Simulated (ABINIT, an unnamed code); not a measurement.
# Do two plane-wave codes agree on HgO (P3_221)?, part 2 of 2

At matched settings, how closely do two programs agree for HgO (P3_221)?

ABINIT 10.8.3 and the unnamed code; PBEsol and many-body steps on it, plane waves. Known limits of the many-body steps: not at the basis limit; d shell near the gap, gap tends to lie low; no spin-orbit coupling; coarse k mesh.

So far. Step 4 (ABINIT, norm-conserving, Godby-Needs plasmon pole): The gap on the mesh goes from 1.32 eV to 2.37 eV, a correction of +1.05 eV. Step 5 (unnamed code, norm-conserving, Godby-Needs plasmon pole): Against G0W0 in ABINIT (3×3×2 mesh, 170 bands, screening to 141.5 eV, Godby-Needs plasmon pole), the gap moves by +0.073 eV.

## (6) the unnamed code, PAW, contour deformation

This step: G0W0 on PBEsol, plane waves, PAW.

File input.yaml:

```yaml
crystal:
  lattice:
    - [3.7473058339, 0.0, 0.0]
    - [-1.873652917, 3.2452620479, 0.0]
    - [0.0, 0.0, 8.899035]
  atoms:
    - { symbol: Hg, position: [0.765327, 0.765327, 0.0] }
    - { symbol: Hg, position: [0.234673, 0.0, 0.6666666667] }
    - { symbol: Hg, position: [0.0, 0.234673, 0.3333333333] }
    - { symbol: O, position: [0.444925, 0.444925, 0.5] }
    - { symbol: O, position: [0.555075, 0.0, 0.1666666667] }
    - { symbol: O, position: [0.0, 0.555075, 0.8333333333] }
kpoints:
  mp_grid: { grid: [3, 3, 2] }
hamiltonian:
  xc: pbesol
scf:
  occupations: { method: fixed }
gw:
  n_empty_bands: 131
  ecut_chi: 141.5
  qp_bands: [v2, c2]
  qp_kpoints: [[0.0, 0.0, 0.5], [0.0, 0.0, 0.0]]
  screening: { model: contour_deformation }
```

On the command line:

```sh
> dft run input.yaml --threads 8 --pin off --max-ram 14745MiB --backend cpu --events-out ev --progress --plain --runs-dir out
```

Numbers of over 12 decimals in the logs are rounded to 6 here.

What it wrote:

```text
[...]
Crystal: 6 atoms, lattice volume = 108.221 Å³
Basis set: ecut = 420 eV, 2117 PW (Γ)
Bands: 47, of which v1, the nominal top of the filled ones, is band 39 counted from 1 (38 counted from 0)
Symmetry: 6 space group operations
[...]
k-points: 6 of 18 (time reversal used)
[...]
SCF iter   1: F=—  HF=-42680.921869 eV  |F-HF|=—  |Δ(HF+E_count)|=         —  Δρ=1.39e-2  dr2=1.83e-1  ethr=1.77e-3  ⟨swp⟩=5.0  Hψ=868  notcnv=0  defer=32
[...]
SCF iter   7: F=-42680.881559 eV  HF=-42680.881559 eV  |F-HF|=5.54e-9  |Δ(HF+E_count)|=   2.12e-7  Δρ=2.26e-6  dr2=5.51e-9  ethr=1.28e-10  ⟨swp⟩=8.2  Hψ=879  notcnv=0
SCF 1 converged in 7 iterations: F = -42680.881559 eV  dr2 = 5.51e-9
[...]
NSCF: frozen V_eff on 6 k-points
G₀W₀ screening: q 1/6
[... further progress lines ...]
[...]
SCF converged after 7 iterations
Free energy (F): -42680.881559 eV
[...]
Internal energy: -42680.881559 eV  (E = F + TS)
E sigma→0 (E₀):  -42680.881559 eV
Fermi energy:    8.599904 eV
[...]
--- Band table (eV; the first three rows and the last of 6) ---
  k-point 0: bands = [... 35 lower, 7.2095, 8.3841, 8.5960, 8.5960, 9.9410, 12.0340, 12.0340, 15.4918, ... 4 higher]
  k-point 1: bands = [... 35 lower, 7.3694, 8.3167, 8.5999, 8.5999, 10.5973, 10.5973, 12.7288, 14.1267, ... 4 higher]
  k-point 2: bands = [... 35 lower, 7.1896, 7.9717, 8.3230, 8.4686, 11.1128, 12.5380, 12.9161, 14.4163, ... 4 higher]
  k-point 5: bands = [... 35 lower, 7.0097, 7.5643, 7.5643, 8.4717, 12.8163, 12.8163, 13.3547, 14.2101, ... 4 higher]
--- G₀W₀: contour deformation, 7 samples at zero and on the imaginary axis and 1 off it, 18 q-points, 131 empty bands' worth ---
[...]
0    38      8.5960   -27.6587     5.2256   -22.3045  0.6960     8.4670     8.4674  root
     0    39      8.5960   -27.6587     5.2256   -22.3045  0.6960     8.4670     8.4674  root
     0    40      9.9410   -21.1152    -1.3278   -23.3543  0.7448    10.8624    10.8522  root
     0    41     12.0340   -14.6236    -3.2135   -18.8148  0.7667    13.0473    13.0117  root
     1    38      8.5999   -27.2099     5.2030   -21.8686  0.6963     8.4612     8.4617  root
     1    39      8.5999   -27.2099     5.2030   -21.8686  0.6963     8.4612     8.4617  root
     1    40     10.5973   -18.8562    -2.2034   -22.0611  0.7501    11.6146    11.5989  root
     1    41     10.5973   -18.8562    -2.2034   -22.0611  0.7501    11.6146    11.5989  root
```

The job ended after 19 s (8 threads of AMD EPYC 7R43, shared host; peak memory 1.1 GiB; 2.1 min of CPU time).

Numbers from this step:

```yaml
g0w0_gap_on_the_points_computed: 2.385 eV
starting_gap_on_the_mesh: 1.341 eV
z_at_the_valence_top: 0.6960
z_at_the_conduction_bottom: 0.7448
k_of_the_valence_top: 0, 0, 0
k_of_the_conduction_bottom: 0, 0, 0
gap_by_the_linearised_equation: 2.395 eV
```

Against G0W0 in ABINIT (3×3×2 mesh, 170 bands, screening to 141.5 eV, Godby-Needs plasmon pole), the gap moves by +0.020 eV.

## (7) the unnamed code, norm-conserving, contour deformation

This step: G0W0 on PBEsol, plane waves, norm-conserving pseudopotentials.

Edit input.yaml of step 6 so:

```diff
@@ -16,2 +16,3 @@
   xc: pbesol
+  pseudopotentials: { kind: nc, accuracy: standard }
 scf:
@@ -24 +25,4 @@
   screening: { model: contour_deformation }
+  pair_densities: pseudo
+basis:
+  ecutwfc: 979.61
```

What it wrote:

```text
[...]
Crystal: 6 atoms, lattice volume = 108.221 Å³
Basis set: ecut = 979.61 eV, 7581 PW (Γ)
Bands: 47, of which v1, the nominal top of the filled ones, is band 39 counted from 1 (38 counted from 0)
Symmetry: 6 space group operations
[...]
k-points: 6 of 18 (time reversal used)
[...]
0    40      9.9201   -18.0689    -1.3020   -20.2641  0.7442    10.8230    10.8133  root
     0    41     12.0222   -12.5605    -3.1839   -16.6658  0.7607    12.9689    12.9436  root
     1    38      8.6108   -25.4424     5.2093   -20.0575  0.6961     8.4344     8.4352  root
     1    39      8.6108   -25.4424     5.2093   -20.0575  0.6961     8.4344     8.4352  root
     1    40     10.5772   -16.0814    -2.1761   -19.2182  0.7496    11.5522    11.5379  root
     1    41     10.5772   -16.0814    -2.1761   -19.2182  0.7496    11.5522    11.5379  root
[key lines of the parts left out:]
SCF converged after 8 iterations
Free energy (F): -14937.352546 eV
Fermi energy:    8.610773 eV
```

It took 23 s on 8 threads; peak memory 2.1 GiB; 2.6 min of CPU time.

This step gave:

```
G0W0 gap on the points computed : 2.365 eV
starting gap on the mesh        : 1.309 eV
k of the valence top            : 0, 0, 0
k of the conduction bottom      : 0, 0, 0
gap by the linearised equation  : 2.376 eV
```

Against G0W0 in the unnamed code (3×3×2 mesh, 170 bands, screening to 141.5 eV, contour deformation), the gap moves by −0.019 eV.

## (8) The runs together

Times are wall times on the hardware named with each run, good to a factor of about two. A run's time includes the screening step that it read.

```
                                              run   mesh  bands  screening cutoff (eV)  DFT gap (eV)  gap on the mesh (eV)  direct (eV)  ε∞ used     time
ABINIT, norm-conserving, Godby-Needs plasmon pole  3×3×2    170                  141.5         1.315                 2.365        2.365     5.21        -
unnamed code, norm-conserving, Godby-Needs plasmon pole  3×3×2    170                  141.5         1.309                 2.438            -     5.57     15 s
                unnamed, PAW, contour deformation  3×3×2    170                  141.5         1.341                 2.385            -     5.56     19 s
    unnamed, norm-conserving, contour deformation  3×3×2    170                  141.5         1.309                 2.365            -     5.57     23 s
```

## (9) Results

```yaml
abinit_norm_conserving_godby_needs_plasmon_pole: 2.365 eV
dft_norm_conserving_godby_needs_plasmon_pole: 2.438 eV
dft_paw_contour_deformation: 2.385 eV
dft_norm_conserving_contour_deformation: 2.365 eV
known_limits: not at the basis limit; d shell near the gap, gap tends to lie low; no spin-orbit coupling; coarse k mesh
```

unnamed code, norm-conserving, Godby-Needs plasmon pole lies +0.073 eV from ABINIT, norm-conserving, Godby-Needs plasmon pole; the starts differ by −0.006 eV and the shifts by +0.079 eV. The unnamed code, PAW, contour deformation lies +0.020 eV from ABINIT, norm-conserving, Godby-Needs plasmon pole; the starts differ by +0.026 eV and the shifts by −0.006 eV. The unnamed code solves the quasiparticle equation for its root while ABINIT linearises it; linearised, the unnamed code gives 2.395 eV, +0.030 eV from ABINIT. The unnamed code, norm-conserving, contour deformation lies +0.0004 eV from ABINIT, norm-conserving, Godby-Needs plasmon pole; the starts differ by −0.006 eV and the shifts by +0.006 eV. The unnamed code solves the quasiparticle equation for its root while ABINIT linearises it; linearised, the unnamed code gives 2.376 eV, +0.011 eV from ABINIT. Rows with PAW differ in potentials and in the treatment of core-valence exchange; only pairs with norm-conserving files and the same frequency model test the programs themselves. The unnamed code builds its density on the GW mesh itself and its time holds the whole chain; ABINIT read a density from a denser mesh. Bands and cutoff are finite, so the gap is not at the basis limit. The miss can reach some tenths of an eV and take either sign; the mesh is an error of its own. In the G0W0 runs levels were corrected at 2 k points alone, so a gap called «on the mesh» is the least over those, and an edge elsewhere would be missed. A denser mesh or path gives a starting gap of 1.22 eV: the GW mesh misses a band edge, so its gaps are not the fundamental one. The 3×3×2 mesh is coarse for this cell (its supercell is 11 Å along the shortest edge). The RPA ε∞ on it, from the PBEsol start, is 4.97 and 6.78; such meshes misread the long-range screening, most where the gap is narrow. A d shell, filled or nearly so, lies near the gap. One-shot GW converges very slowly in bands there, not always from below, and on a semilocal start the gap tends to come out low; starts rich in exact exchange can overshoot instead. The many-body steps are scalar-relativistic: spin-orbit coupling is not in them.

[Paths, hosts, dates, memory and timing lines, banners, echoed tables and standing remarks are left out of the program output.]

[Logs are printed without paths, hosts, clocks, repeated set-up lines and the standing remarks that a program may print on its own settings, such as how far it seeks lower states.]

[Runs of the session that timed out or met a known fault of the program may be left out.]

[Hosts, paths, dates, database ids (printed as entryN), source tags and the programs' standing remarks are cut or masked in the printed files.]

[G0W0 gaps are taken among the corrected bands and points alone; a level outside them can change the order at an edge.]

[Where the unnamed code stands beside ABINIT at settings called matched, ABINIT's density can come from a denser mesh and the files from another edition; pairs whose starting gaps differed by over 0.03 eV were left out, so agreement reads better than it is.]
